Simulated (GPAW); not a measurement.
# Optical response of NaFeN

Aim: the dielectric function of NaFeN, and the optical constants that follow from it.

Program: GPAW 26.7.0. Level of theory: DFT, RPBE, plane-wave PAW (GPAW data sets), scalar-relativistic, RPA, optical limit. Results are calculated unless marked as measured.

Report form: the programs' logs are mostly left out.

### Step 1. Set-up

The structure is hexagonal, space group P6_3mc (No. 186). The conventional cell has a = 2.979 Å, b = 2.979 Å, c = 9.678 Å, α = 90.00°, β = 90.00°, γ = 120.00°. Nearest to Fe lie 3 N at 1.78 Å. Nearest to Na lie 4 N at 2.55 to 2.95 Å and 3 Fe at 2.91 Å and 6 Na at 2.98 Å. Nearest to N lie 3 Fe at 1.78 Å and 4 Na at 2.55 to 2.95 Å. Farther neighbours and most contacts between anions are not listed.

As a file:

```cif
data_structure
_symmetry_space_group_name_H-M 'P 1'
_symmetry_Int_Tables_number 1
_cell_length_a 2.9792
_cell_length_b 2.9792
_cell_length_c 9.6776
_cell_angle_alpha 90.000
_cell_angle_beta 90.000
_cell_angle_gamma 120.000
_cell_volume 74.39
loop_
_atom_site_label
_atom_site_type_symbol
_atom_site_fract_x
_atom_site_fract_y
_atom_site_fract_z
_atom_site_occupancy
Fe1 Fe 0.00000 0.00000 0.01817 1
Fe2 Fe 0.00000 0.00000 0.51817 1
Na3 Na 0.33333 0.66667 0.26069 1
Na4 Na 0.66667 0.33333 0.76069 1
N5 N 0.66667 0.33333 0.06578 1
N6 N 0.33333 0.66667 0.56578 1
```

### Step 2. Ground state

The self-consistent density comes first; it also tells whether there is a gap, which decides the occupations and the need for a Drude term.

This step: DFT, RPBE, plane-wave PAW (GPAW data sets), scalar-relativistic, ground state (GPAW 26.7.0).

The input, gs.py:

```python
from ase import Atoms
from ase.dft.bandgap import bandgap
from gpaw import GPAW, PW, FermiDirac

atoms = Atoms(['Fe', 'Fe', 'Na', 'Na', 'N', 'N'],
              cell=[[2.979198686698, 0.000000000029, 0.000000000000],
                    [-1.489599343374, 2.580061745587, 0.000000000000],
                    [0.000000000000, 0.000000000000, 9.677590760000]],
              scaled_positions=[[0.000000000000, 0.000000000000, 0.018166370000],
                                [0.000000000000, 0.000000000000, 0.518166370000],
                                [0.333333333333, 0.666666666667, 0.260690160000],
                                [0.666666666667, 0.333333333333, 0.760690160000],
                                [0.666666666667, 0.333333333333, 0.065783470000],
                                [0.333333333333, 0.666666666667, 0.565783470000]],
              pbc=[True, True, True])
atoms.set_initial_magnetic_moments([3.0, 3.0, 0.0, 0.0, 0.0, 0.0])
atoms.calc = GPAW(mode=PW(400), xc='RPBE', kpts={'size': (9, 9, 3), 'gamma': True},
                  occupations=FermiDirac(0.05), maxiter=150, txt='gs.txt')
print('energy (eV)', atoms.get_potential_energy())
print('Fermi level (eV)', atoms.calc.get_fermi_level())
print('valence electrons', atoms.calc.get_number_of_electrons())
print('gap (eV)', bandgap(atoms.calc, output=None)[0])
print('direct gap (eV)', bandgap(atoms.calc, direct=True, output=None)[0])
print('moments', atoms.get_magnetic_moments().round(3).tolist())
atoms.calc.write('gs.gpw')
```

Run with:

```console
OMP_NUM_THREADS=1 python gs.py
```

Run time: 83 s. Hardware: 1 thread of Intel Xeon Platinum 8375C at 2.90GHz (Ice Lake), shared host; peak memory 0.2 GiB.

This step gave:

- energy: -31.53 eV
- Fermi energy: 6.161 eV
- gap on the k-mesh: 0.3991 eV
- direct gap on the mesh: 0.7003 eV
- electrons: 40

There is a gap, 0.40 eV on this mesh (points off the mesh can give less), so no carriers' term is needed.

### Step 3. Bands for the response

The response needs many more empty bands than the density does.

This step: DFT, RPBE, plane-wave PAW (GPAW data sets), scalar-relativistic, bands at fixed density (GPAW 26.7.0).

The input, nscf.py:

```python
from ase.dft.bandgap import bandgap
from gpaw import GPAW, FermiDirac

calc = GPAW('gs.gpw').fixed_density(kpts={'size': (12, 12, 6), 'gamma': True}, nbands=52, convergence={'bands': 46},
                                    occupations=FermiDirac(0.001), txt='nscf.txt')
print('gap (eV)', bandgap(calc, output=None)[0])
print('direct gap (eV)', bandgap(calc, direct=True, output=None)[0])
print('top band over the Fermi level (eV)', min(calc.get_eigenvalues(kpt=k)[45] for k in range(len(calc.get_ibz_k_points()))) - calc.get_fermi_level())
calc.write('full.gpw', mode='all')
```

Run with:

```console
OMP_NUM_THREADS=1 python nscf.py
```

Run time: 3.8 min. Hardware: 1 thread; peak memory 0.45 GiB.

This step gave:

```
gap on the k-mesh      : 0.3504 eV
direct gap on the mesh : 0.6971 eV
```

### Step 4. Dielectric function, RPA

Local fields let the induced charge screen the field inside the cell, which as a rule lowers ε, most along directions where the density is uneven.

This step: DFT, RPBE, plane-wave PAW (GPAW data sets), scalar-relativistic, RPA, optical limit (GPAW 26.7.0).

The input, df.py:

```python
from gpaw.response.df import DielectricFunction

df = DielectricFunction('full.gpw', frequencies={'type': 'nonlinear', 'domega0': 0.03, 'omega2': 8},
                        ecut=50,
                        eta=0.1,
                        nbands=46,
                        txt='df.txt')
for direction in ['x', 'z']:
    df.get_dielectric_function(xc='RPA', direction=direction, filename=f'df_{direction}.csv')
```

Run with:

```console
OMP_NUM_THREADS=1 python df.py
```

Elapsed: 34 s, on 1 thread; peak memory 0.37 GiB.

Read-outs, printed or worked out from the files:

- electronic dielectric constant ε∞, mean over x, y and z (by symmetry where fewer were run): 20.55

Some rows of df_x.csv (energy; Re and Im without local fields; Re and Im with them):

```text
0.000000, 28.235212, -0.000000, 28.058195, 0.000000
0.555532, 33.042201, 3.177426, 32.776448, 3.085725
1.143969, 42.437112, 25.815160, 42.421939, 25.502338
1.768324, 1.913630, 40.599416, 2.278571, 39.906911
2.431988, -9.035034, 23.517883, -8.030080, 23.611091
3.138794, -8.097506, 8.326616, -8.487610, 8.442674
3.893091, -3.522563, 4.001377, -3.681757, 4.006380
4.699832, -2.179267, 2.522800, -2.299607, 2.500903
5.564682, -0.555157, 1.995211, -0.638552, 2.053007
6.494155, -1.348683, 2.602732, -1.404478, 2.585637
7.495775, -0.743543, 3.496805, -0.737218, 3.400862
8.578281, -1.228081, 1.274899, -1.252340, 1.204961
9.751884, -0.176765, 0.643381, -0.170379, 0.611342
11.028587, 0.469973, 1.229292, 0.469469, 1.194738
12.422601, 0.041504, 0.981488, 0.040557, 0.973755
13.950874, 0.534442, 0.736187, 0.515395, 0.702165
15.633783, 0.330637, 1.318749, 0.362898, 1.228416
17.496047, -0.038432, 0.875066, 0.104681, 0.866463
```

The Im ε has structure finer than the step of the table below, so its rows give means over 1 eV, whole bins alone (the curve runs from 0 to 19.4 eV). Peaks (eV: height): E ∥ x 1.7: 43.3; E ∥ z 2.5: 5.54, 4.2: 8.40, 7.0: 3.76.

Sum at mesh points, not converged in k; values under the direct gap are tails of Lorentzian lines. Im ε against photon energy; means over each step:

| photon energy (eV) | E ∥ x | E ∥ z |
| --- | --- | --- |
| 1 | 18.3 | 0.505 |
| 2 | 32.4 | 2.61 |
| 3 | 11.6 | 3.01 |
| 4 | 4.53 | 5.75 |
| 5 | 2.74 | 4.08 |
| 6 | 3.13 | 1.64 |
| 7 | 2.78 | 3.18 |
| 8 | 2.39 | 2.57 |
| 9 | 1.01 | 1.36 |
| 10 | 0.698 | 0.876 |
| 11 | 1.11 | 0.874 |
| 12 | 1.22 | 0.685 |
| 13 | 0.873 | 0.662 |
| 14 | 0.759 | 0.607 |
| 15 | 1.04 | 0.531 |
| 16 | 1.05 | 0.607 |
| 17 | 0.937 | 0.738 |
| 18 | 0.630 | 0.759 |

The reflectivity at normal incidence has structure finer than the step of the table below, so its rows give means over 1 eV, whole bins alone (the curve runs from 0 to 19.4 eV). Peaks (eV: height): E ∥ x 2.9: 68.8, 4.5: 56.4, 6.0: 37.1, 6.5: 38.4, 8.4: 48.8, 12.0: 16.4, 17.8: 16.3; E ∥ z 2.4: 26.4, 4.4: 36.1, 5.4: 32.0, 8.1: 28.9.

Sum at mesh points, not converged in k. Reflectivity at normal incidence against photon energy; means over each step:

| photon energy (eV) | E ∥ x (%) | E ∥ z (%) |
| --- | --- | --- |
| 1 | 54.5 | 17.9 |
| 2 | 62.4 | 21.8 |
| 3 | 65.9 | 17.7 |
| 4 | 55.1 | 28.4 |
| 5 | 40.6 | 26.1 |
| 6 | 29.9 | 14.4 |
| 7 | 26.6 | 18.0 |
| 8 | 41.9 | 26.0 |
| 9 | 38.8 | 17.7 |
| 10 | 17.4 | 10.1 |
| 11 | 9.51 | 6.58 |
| 12 | 14.0 | 4.81 |
| 13 | 11.2 | 2.81 |
| 14 | 6.59 | 2.85 |
| 15 | 6.94 | 1.75 |
| 16 | 11.4 | 1.99 |
| 17 | 11.8 | 2.74 |
| 18 | 14.3 | 3.38 |

Sum at mesh points, not converged in k; values under the direct gap are tails of Lorentzian lines. Table of Im ε, E ∥ x by photon energy; read off at these points:

| photon energy (eV) | without local fields | with local fields |
| --- | --- | --- |
| 0.00 | 0 | 0 |
| 0.50 | 2.29 | 2.23 |
| 1.00 | 13.7 | 13.4 |
| 1.50 | 42.1 | 42.1 |
| 1.70 | 44.3 | 43.3 |
| 2.00 | 33.9 | 33.8 |
| 2.50 | 20.8 | 21.3 |
| 3.00 | 9.69 | 10.00 |
| 3.50 | 5.66 | 5.67 |
| 4.00 | 4.31 | 4.30 |
| 4.50 | 3.22 | 3.21 |
| 5.00 | 2.58 | 2.50 |
| 5.50 | 2.26 | 2.34 |
| 6.00 | 3.51 | 3.48 |
| 6.50 | 2.57 | 2.55 |
| 7.00 | 3.05 | 3.00 |
| 7.50 | 3.50 | 3.40 |
| 8.00 | 2.28 | 2.26 |
| 8.50 | 1.38 | 1.31 |
| 9.00 | 1.15 | 1.08 |
| 9.50 | 0.779 | 0.738 |
| 10.00 | 0.655 | 0.627 |
| 10.50 | 0.949 | 0.903 |
| 11.00 | 1.22 | 1.19 |
| 11.50 | 1.19 | 1.14 |
| 12.00 | 1.35 | 1.32 |
| 12.50 | 0.892 | 0.881 |
| 13.00 | 0.890 | 0.856 |
| 13.50 | 0.817 | 0.789 |
| 14.00 | 0.749 | 0.717 |
| 14.50 | 0.834 | 0.791 |
| 15.00 | 1.21 | 1.12 |
| 15.50 | 1.35 | 1.24 |
| 16.00 | 1.16 | 1.07 |
| 16.50 | 1.06 | 0.944 |
| 17.00 | 1.04 | 0.932 |
| 17.50 | 0.872 | 0.865 |
| 18.00 | 0.574 | 0.601 |
| 18.50 | 0.498 | 0.500 |
| 19.00 | 0.463 | 0.447 |

The loss function −Im 1/ε at q → 0 has structure finer than the step of the table below, so its rows give means over 1 eV, whole bins alone (the curve runs from 0 to 19.4 eV). Peaks (eV: height): E ∥ x 5.6: 0.494, 6.7: 0.510, 9.9: 1.69, 12.5: 1.12, 18.3: 1.76; E ∥ z 5.9: 0.845, 9.7: 1.13, 13.6: 0.749, 17.8: 0.579.

Sum at mesh points, not converged in k; values under the direct gap are tails of Lorentzian lines. Table of loss function −Im 1/ε at q → 0 by energy loss; means over each step:

| energy loss (eV) | E ∥ x | E ∥ z |
| --- | --- | --- |
| 1 | 0.00908 | 0.0131 |
| 2 | 0.0306 | 0.0478 |
| 3 | 0.0540 | 0.112 |
| 4 | 0.127 | 0.0948 |
| 5 | 0.271 | 0.240 |
| 6 | 0.309 | 0.431 |
| 7 | 0.358 | 0.231 |
| 8 | 0.293 | 0.398 |
| 9 | 0.648 | 0.734 |
| 10 | 1.28 | 0.960 |
| 11 | 0.771 | 0.812 |
| 12 | 0.803 | 0.818 |
| 13 | 1.05 | 0.550 |
| 14 | 0.924 | 0.615 |
| 15 | 0.680 | 0.461 |
| 16 | 0.890 | 0.418 |
| 17 | 0.999 | 0.412 |
| 18 | 1.54 | 0.559 |

From ε follow the optical constants at some laser and lamp lines:

| wavelength (nm) | n x | k x | R (%) x | 1/α x | n z | k z | R (%) z | 1/α z |
| --- | --- | --- | --- | --- | --- | --- | --- | --- |
| 1064 | 6.74 | 2.038 | 57.9 | 42 nm | 2.48 | 0.116 | 18.2 | 728 nm |
| 800 | 5.70 | 3.728 | 61.2 | 17 nm | 2.57 | 0.261 | 19.8 | 244 nm |
| 532 | 3.05 | 3.856 | 61.0 | 11 nm | 2.81 | 0.815 | 26.0 | 52 nm |
| 450 | 2.18 | 3.817 | 64.7 | 9.4 nm | 2.03 | 0.802 | 17.3 | 45 nm |
| 365 | 1.07 | 2.835 | 65.2 | 10 nm | 2.24 | 0.487 | 16.5 | 60 nm |
| 248 | 0.87 | 1.442 | 37.7 | 14 nm | 1.57 | 1.204 | 22.0 | 16 nm |
| 193 | 1.00 | 1.532 | 37.0 | 10 nm | 1.57 | 0.554 | 9.1 | 28 nm |

Below the direct gap, k and the depth come from the tails of the Lorentzian lines, not from transitions.

Rows near the edge hang on the gap, which this functional as a rule makes too small, and phonon-assisted absorption is left out.

### Step 5. Outcome

```
electronic dielectric constant ε∞, mean over x, y and z (by symmetry where fewer were run) (RPA) : 20.5
```

In words: At this level (RPBE, RPA) NaFeN has a mean ε∞ = 20.5 and n = 5.82 at 1550 nm (E ∥ x). On the mesh the gap is 0.35 eV and the least direct gap 0.70 eV, so on this mesh the band edges lie at different points. Local fields change the static value along x from 28.23 to 28.06 (-1 %). The static values by axis are 28.06 (x), 5.52 (z). Excitons and phonon-assisted transitions are missing; RPBE gaps are as a rule too small, which pulls the onset down and ε∞ up. The magnetic state comes from one start and need not be the lowest. The curves end at 19 eV, about where the summed bands run out. In this version of GPAW the matrix elements of the optical limit are incomplete, which can lower ε − 1 by up to a tenth where first-row anions or d states rule, and shift it by more in d metals. The sum runs over mesh points 0.20 Å⁻¹ apart with no interpolation, so peaks are partly noise of the mesh; over so small a direct gap single mesh points weigh heavily, so ε∞, n and their changes from run to run can be far off.

[Machine, clock and banner lines and Python warnings are left out of the logs.]

[Logs are printed without paths, hosts, clocks, repeated set-up lines and the standing remarks that a program may print on its own settings, such as how far it seeks lower states.]

[Hosts, paths, dates, database ids (printed as entryN), source tags and the programs' standing remarks are cut or masked in the printed files.]
